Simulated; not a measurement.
# The gap of HfS2 (P-3m1): a ladder of methods and an error budget, part 3 of 3

Aim: a best estimate of the quasiparticle gap of HfS2 (P-3m1), with each correction and its cost laid out.

Density functionals, hybrids, G0W0, plane waves, PAW. Known limits of the many-body steps: not at the basis limit; no spin-orbit coupling; coarse k mesh.

So far. Step 12 (G0W0, 6×6×4 mesh, 429 empty bands, screening to 200 eV …): Against the run with 6×6×4 mesh, 199 empty bands, screening to 120 eV, PAW set soft_1 files, the gap moves by +0.06 eV.

In doubt: masses and optical values from hybrid runs of this build are listed as unsure (step 14), which bears on the screening that GW takes from such a start.

**13. G0W0@PBE, 6×6×2 mesh, 199 empty bands, screening to 120 eV, PAW set soft_1 files**

Level of this step: G0W0 on PBE, plane waves, PAW; PAW set soft_1.

Only the mesh changes. It samples the long-range screening, which converges on its own terms. Bands and cutoff differ from the step before, so it is read against an earlier run that matches them.

File input.yaml:

```yaml
crystal:
  lattice:
    - [3.635, 0.0, 0.0]
    - [-1.8175, 3.148002, 0.0]
    - [0.0, 0.0, 5.85]
  atoms:
    - { symbol: Hf, position: [0.0, 0.0, 0.0] }
    - { symbol: S, position: [0.6666666667, 0.3333333333, 0.753059903] }
    - { symbol: S, position: [0.3333333333, 0.6666666667, 0.246940097] }
kpoints:
  mp_grid: { grid: [6, 6, 2] }
hamiltonian:
  xc: pbe
  pseudopotentials: { kind: paw, paw: { folder: soft_1 } }
scf:
  occupations: { method: fixed }
gw:
  n_empty_bands: 199
  ecut_chi: 120
  qp_bands: [v2, c2]
  qp_kpoints: band_edges
  screening: { model: contour_deformation }
```

Launch:

```
$ dft run input.yaml --threads 3 --pin off --max-ram 92160MiB --backend cuda --events-out ev --progress --plain --runs-dir out --devices 1 --max-vram 13GiB
```

Numbers of over 12 decimals in the logs are rounded to 6 here.

What it wrote:

```text
GPUs: using 1 of 1 available (devices: 1).
[...]
GPU FFT provider: cuFFT
GPU libraries: cuBLAS 13.8.2, cuFFT 12.4.0, cuSOLVER 12.3.4
Crystal: 3 atoms, lattice volume = 66.941 Å³
Basis set: ecut = 420 eV, 1315 PW (Γ)
Bands: 23, of which v1, the nominal top of the filled ones, is band 19 counted from 1 (18 counted from 0)
Symmetry: 12 space group operations
[...]
k-points: 14 of 72
[...]
1    21     10.3945   -10.7087    -4.6542   -15.8077  0.7549    10.8439    10.8393  root
[...]
13    18      6.6855   -18.6961     2.5716   -15.6038  0.7073     6.1597     6.1649  root
    13    19      6.6855   -18.6961     2.5716   -15.6038  0.7073     6.1597     6.1649  root
    13    20     11.2402   -10.4956    -5.1798   -16.1276  0.7417    11.6980    11.6924  root
    13    21     11.7938   -10.5065    -5.1623   -16.0877  0.7295    12.2179    12.2127  root
[key lines of the parts left out:]
SCF converged after 9 iterations
Free energy (F): -17530.995781 eV
Fermi energy:    8.554015 eV
```

Wall time 17 s (1 × NVIDIA H100 80GB HBM3 (shared by 6 runs) with 3 threads of AMD EPYC 7R13 (Zen 3), shared host); peak memory 1.2 GiB.

Numbers from this step:

```
bands summed                                 : 218
RPA ε∞ on this mesh (eigenvalues)            : 5.168, 11.49, 11.49
plane waves in the screening matrix          : 197
G0W0 gap on the mesh                         : 1.859 eV
k of the valence top                         : 0, 0, 0
k of the conduction bottom                   : 0, -0.5, -0.5
starting gap on the mesh                     : 0.9872 eV
least direct G0W0 gap on the computed points : 2.827 eV
```

Against the run with 6×6×4 mesh, 199 empty bands, screening to 120 eV, PAW set soft_1 files, the gap moves by +0.001 eV.

**14. G0W0@HSE06, 6×6×4 mesh, 199 empty bands, screening to 120 eV, PAW set soft_1 files**

One-shot GW remembers its start. Another functional's orbitals and levels show by how much.

This step: G0W0 on HSE06, plane waves, PAW; PAW set soft_1.

input.yaml: that of step 13 with these lines changed.

```diff
@@ -10,5 +10,5 @@
 kpoints:
-  mp_grid: { grid: [6, 6, 2] }
+  mp_grid: { grid: [6, 6, 4] }
 hamiltonian:
-  xc: pbe
+  xc: hse06
   pseudopotentials: { kind: paw, paw: { folder: soft_1 } }
```

What it wrote:

```text
GPUs: using 1 of 1 available (devices: 1).
[...]
GPU FFT provider: cuFFT
GPU libraries: cuBLAS 13.8.2, cuFFT 12.4.0, cuSOLVER 12.3.4
Crystal: 3 atoms, lattice volume = 66.941 Å³
Basis set: ecut = 420 eV, 1315 PW (Γ)
Bands: 23, of which v1, the nominal top of the filled ones, is band 19 counted from 1 (18 counted from 0)
Symmetry: 12 space group operations
[...]
k-points: 24 of 144
[...]
1    20     10.8307   -10.3286    -4.4941   -15.0447  0.7885    11.0534    11.0527  root
     1    21     10.8307   -10.3286    -4.4941   -15.0447  0.7885    11.0534    11.0527  root
[...]
23    18      5.9617   -18.6404     2.2605   -16.2387  0.7536     5.8199     5.8204  root
    23    19      5.9617   -18.6404     2.2605   -16.2387  0.7536     5.8199     5.8204  root
    23    20     11.7472   -10.0703    -4.9061   -15.1439  0.7785    11.9152    11.9147  root
    23    21     12.3227   -10.1182    -4.8310   -15.0976  0.7697    12.4717    12.4712  root
[key lines of the parts left out:]
Free energy (F): -17532.651279 eV
Fermi energy:    8.020066 eV
```

Run time: 73 s. Hardware: 1 × NVIDIA H100 80GB HBM3 (shared by 6 runs) with 3 threads; peak memory 1.6 GiB; 94 s of CPU time.

This step gave:

| Property | Result |
| --- | --- |
| bands summed | 218 |
| RPA ε∞ on this mesh (eigenvalues) | 4.112, 7.593, 7.593 |
| plane waves in the screening matrix | 197 |
| G0W0 gap on the mesh | 2.228 eV |
| k of the valence top | 0, 0, 0 |
| k of the conduction bottom | 0, -0.5, -0.5 |
| starting gap on the mesh | 1.817 eV |
| least direct G0W0 gap on the computed points | 3.196 eV |

Against the run with 6×6×4 mesh, 199 empty bands, screening to 120 eV, PAW set soft_1 files on PBE, the gap moves by +0.37 eV, while the start moved by +0.83 eV.

**15. G0W0@PBE, 6×6×4 mesh, 199 empty bands, screening to 120 eV, plasmon pole, PAW set soft_1 files**

A plasmon pole stands in for the full frequency dependence of the screening; this run shows what that costs in accuracy.

This step: G0W0 on PBE, plane waves, PAW; PAW set soft_1.

input.yaml: that of step 14 with these lines changed.

```diff
@@ -12,3 +12,3 @@
 hamiltonian:
-  xc: hse06
+  xc: pbe
   pseudopotentials: { kind: paw, paw: { folder: soft_1 } }
@@ -21,2 +21,2 @@
   qp_kpoints: band_edges
-  screening: { model: contour_deformation }
+  screening: { model: godby_needs }
```

What it wrote:

```text
GPUs: using 1 of 1 available (devices: 1).
[...]
GPU FFT provider: cuFFT
GPU libraries: cuBLAS 13.8.2, cuFFT 12.4.0, cuSOLVER 12.3.4
Crystal: 3 atoms, lattice volume = 66.941 Å³
Basis set: ecut = 420 eV, 1315 PW (Γ)
Bands: 23, of which v1, the nominal top of the filled ones, is band 19 counted from 1 (18 counted from 0)
Symmetry: 12 space group operations
[...]
k-points: 24 of 144
[...]
1    21     10.4188   -10.7349    -4.6705   -15.8722  0.7963    10.8871    10.8857  root
[...]
23    18      6.6836   -18.6496     2.4524   -15.6034  0.7726     6.0859     6.0898  root
    23    19      6.6836   -18.6496     2.4524   -15.6034  0.7726     6.0859     6.0898  root
    23    20     11.2409   -10.4860    -5.1436   -16.1276  0.7931    11.7405    11.7389  root
    23    21     11.7936   -10.5415    -5.0613   -16.0866  0.7899    12.2788    12.2774  root
[key lines of the parts left out:]
SCF converged after 9 iterations
Free energy (F): -17531.001209 eV
Fermi energy:    8.551468 eV
```

Wall time 37 s (1 × NVIDIA H100 80GB HBM3 (shared by 6 runs) with 3 threads); peak memory 1.7 GiB.

This step gave:

| Item | Value |
| --- | --- |
| bands summed | 218 |
| plasmon-pole fit frequency | 27.98 eV |
| RPA ε∞ on this mesh (eigenvalues) | 4.989, 11.45, 11.45 |
| plane waves in the screening matrix | 197 |
| G0W0 gap on the mesh | 1.844 eV |
| k of the valence top | 0, 0, 0 |
| k of the conduction bottom | 0, -0.5, -0.5 |
| starting gap on the mesh | 0.9897 eV |
| least direct G0W0 gap on the computed points | 2.793 eV |

Against the run with 6×6×4 mesh, 199 empty bands, screening to 120 eV, PAW set soft_1 files, the gap moves by −0.014 eV.

**16. G0W0@PBE, 6×6×4 mesh, 199 empty bands, screening to 120 eV, hard PAW files**

Other atomic data (hard PAW) test the pseudisation: the cutoff goes from 420 to 520 eV, with the same valence electrons.

This step: G0W0 on PBE, plane waves, PAW.

input.yaml: that of step 15 with these lines changed.

```diff
@@ -13,3 +13,3 @@
   xc: pbe
-  pseudopotentials: { kind: paw, paw: { folder: soft_1 } }
+  pseudopotentials: { kind: paw, source: dft }
 scf:
@@ -21,2 +21,2 @@
   qp_kpoints: band_edges
-  screening: { model: godby_needs }
+  screening: { model: contour_deformation }
```

What it wrote:

```text
GPUs: using 1 of 1 available (devices: 1).
[...]
GPU FFT provider: cuFFT
GPU libraries: cuBLAS 13.8.2, cuFFT 12.4.0, cuSOLVER 12.3.4
Crystal: 3 atoms, lattice volume = 66.941 Å³
Basis set: ecut = 520 eV, 1797 PW (Γ)
Bands: 23, of which v1, the nominal top of the filled ones, is band 19 counted from 1 (18 counted from 0)
Symmetry: 12 space group operations
[...]
k-points: 24 of 144
[...]
1    21     10.5197   -10.7373    -4.6996   -15.8740  0.7541    10.9612    10.9568  root
[...]
23    18      6.7849   -18.6524     2.5337   -15.6054  0.7089     6.2648     6.2716  root
    23    19      6.7849   -18.6524     2.5337   -15.6054  0.7089     6.2648     6.2716  root
    23    20     11.3421   -10.4922    -5.2016   -16.1337  0.7414    11.7872    11.7819  root
    23    21     11.8949   -10.5505    -5.1327   -16.0949  0.7307    12.3116    12.3066  root
[key lines of the parts left out:]
SCF converged after 9 iterations
Free energy (F): -17546.218488 eV
Fermi energy:    8.653418 eV
```

It took 46 s on 1 × NVIDIA H100 80GB HBM3 (shared by 6 runs) with 3 threads; peak memory 1.4 GiB; 68 s of CPU time.

This step gave:

```
bands summed                                 : 218
RPA ε∞ on this mesh (eigenvalues)            : 4.990, 11.46, 11.46
plane waves in the screening matrix          : 197
G0W0 gap on the mesh                         : 1.836 eV
k of the valence top                         : 0, 0, 0
k of the conduction bottom                   : 0, -0.5, -0.5
starting gap on the mesh                     : 0.9885 eV
least direct G0W0 gap on the computed points : 2.759 eV
```

Against the run with 6×6×4 mesh, 199 empty bands, screening to 120 eV, PAW set soft_1 files, the gap moves by −0.02 eV.

**17. G0W0@LDA, 6×6×4 mesh, 199 empty bands, screening to 120 eV, PAW set soft_1 files**

This step: G0W0 on LDA, plane waves, PAW; PAW set soft_1.

input.yaml: that of step 16 with these lines changed.

```diff
@@ -12,4 +12,4 @@
 hamiltonian:
-  xc: pbe
-  pseudopotentials: { kind: paw, source: dft }
+  xc: lda
+  pseudopotentials: { kind: paw, paw: { folder: soft_1 }, xc_functional: pbe }
 scf:
```

What it wrote:

```text
GPUs: using 1 of 1 available (devices: 1).
[...]
GPU FFT provider: cuFFT
GPU libraries: cuBLAS 13.8.2, cuFFT 12.4.0, cuSOLVER 12.3.4
Crystal: 3 atoms, lattice volume = 66.941 Å³
Basis set: ecut = 420 eV, 1315 PW (Γ)
Bands: 23, of which v1, the nominal top of the filled ones, is band 19 counted from 1 (18 counted from 0)
Symmetry: 12 space group operations
[...]
k-points: 24 of 144
[...]
1    21     10.0229   -10.7906    -4.7962   -16.3255  0.7494    10.7760    10.7616  root
[...]
23    18      6.4364   -18.6002     2.4538   -15.7963  0.7050     6.0833     6.0862  root
    23    19      6.4364   -18.6002     2.4538   -15.7963  0.7050     6.0833     6.0862  root
    23    20     10.8329   -10.5150    -5.3287   -16.5899  0.7369    11.5973    11.5792  root
    23    21     11.3968   -10.5476    -5.2608   -16.4815  0.7258    12.0857    12.0698  root
[key lines of the parts left out:]
SCF converged after 9 iterations
Free energy (F): -17221.248355 eV
Fermi energy:    8.322577 eV
```

The job ended after 39 s (1 × NVIDIA H100 80GB HBM3 (shared by 6 runs) with 3 threads; peak memory 1.3 GiB; 54 s of CPU time).

This step gave:

* bands summed: 218
* RPA ε∞ on this mesh (eigenvalues): 5.421, 13.05, 13.05
* plane waves in the screening matrix: 197
* G0W0 gap on the mesh: 1.829 eV
* k of the valence top: 0, 0, 0
* k of the conduction bottom: 0, -0.5, -0.5
* starting gap on the mesh: 0.8297 eV
* least direct G0W0 gap on the computed points: 2.743 eV

Against the run with 6×6×4 mesh, 199 empty bands, screening to 120 eV, PAW set soft_1 files on HSE06, the gap moves by −0.40 eV, while the start moved by −0.99 eV.

**18. The ladder**

Times are wall times on 1 × NVIDIA H100 80GB HBM3 (shared by 6 runs) with 3 threads of AMD EPYC 7R13 (Zen 3), shared host, good to a factor of about two. G0W0 rows are gaps on the mesh, lowered by the amount that the mesh misses the start's edges, a rough step that assumes the same correction there.

```csv
level,gap (eV),least direct gap (eV),time
PBE,0.99,1.88,10 s
LDA,0.83,1.72,7.8 s
PBEsol,0.90,1.80,11 s
PBE+SOC,0.98,1.84,18 s
HSE06,1.81,2.80,21 s
PBE0,2.50,3.50,26 s
DDH-PBE0,1.67,2.62,1.8 min
G0W0@PBE (70 empty bands),1.76,-,20 s
G0W0@PBE (199 empty bands),1.86,-,30 s
G0W0@PBE (429 empty bands),1.91,-,57 s
"G0W0@PBE (199 empty bands, 6×6×2)",1.86,-,17 s
G0W0@HSE06 (199 empty bands),2.22,-,73 s
"G0W0@PBE (199 empty bands, plasmon pole)",1.84,-,37 s
"G0W0@PBE (199 empty bands, hard PAW)",1.84,-,46 s
G0W0@LDA (199 empty bands),1.83,-,39 s
```

**19. Adding up the best estimate**

```csv
term,eV,running total (eV)
"G0W0 on the mesh, top rung",1.913,1.913
"to the limit, by a line in one over the bands through the two top rungs",+0.053,1.966
"spin-orbit change, from PBE",−0.011,1.955
```

Changes that are not added in, each against a run with equal bands and cutoff:

| change | eV |
| --- | --- |
| the coarser 6×6×2 mesh (change of the correction alone) | +0.003 |
| start HSE06 | +0.37 |
| plasmon pole in place of full frequency | −0.01 |
| hard PAW files | −0.02 |
| start LDA | −0.03 |

**20. Outcome**

- PBE gap: 0.99 eV, indirect
- HSE06: 1.81 eV
- PBE0: 2.50 eV
- DDH-PBE0: 1.67 eV
- G0W0, top rung on the mesh: 1.91 eV
- best estimate, G0W0@PBE with spin-orbit change: 1.95 eV
- GW settings of the top rung: 6×6×4 mesh, 429 empty bands, screening to 200 eV, PAW set soft_1 files
- known limits: one-shot GW, static lattice; coarse k mesh

In words: The best estimate for G0W0@PBE is 1.95 eV, indirect by PBE+SOC, against 0.98 eV at the start (both with spin-orbit coupling). The pair of rungs below gives a limit −0.04 eV away. Of the changes left open the largest, +0.37 eV, comes from starting at HSE06. Among the functionals HSE06 comes nearest: −0.16 eV from the estimate without its spin-orbit term (1.97 eV). That ranking leans on the start chosen for G0W0. The RPA ε∞ on the GW mesh averages 9.3 against 8.6 from perturbation theory, which takes a denser mesh of its own: the GW mesh overstates the screening, which tends to leave the correction low. All runs took 10 min, 53 % of it in G0W0. Against experiment, by the best estimate: the gap of 1.95 eV lies −0.01 eV from the measured 1.96 eV (indirect, quoted 2022). The calculation has static nuclei and no excitons; a measured gap holds zero-point and thermal motion, which mostly lowers it. The 6×6×4 mesh is coarse for this cell (its supercell is 22 Å along the shortest edge). The RPA ε∞ on it, from the PBE start, is 4.99 and 11.44; such meshes misread the long-range screening, most where the gap is narrow.

[Paths, hosts, dates, memory and timing lines, banners, echoed tables and standing remarks are left out of the program output.]

[Logs are printed without paths, hosts, clocks, repeated set-up lines and the standing remarks that a program may print on its own settings, such as how far it seeks lower states.]

[Runs of the session that timed out or met a known fault of the program may be left out.]

[Cells called generated may have been cut or substituted from an entry of the Crystallography Open Database or the Materials Project.]

[Hosts, paths, dates, database ids (printed as entryN), source tags and the programs' standing remarks are cut or masked in the printed files.]
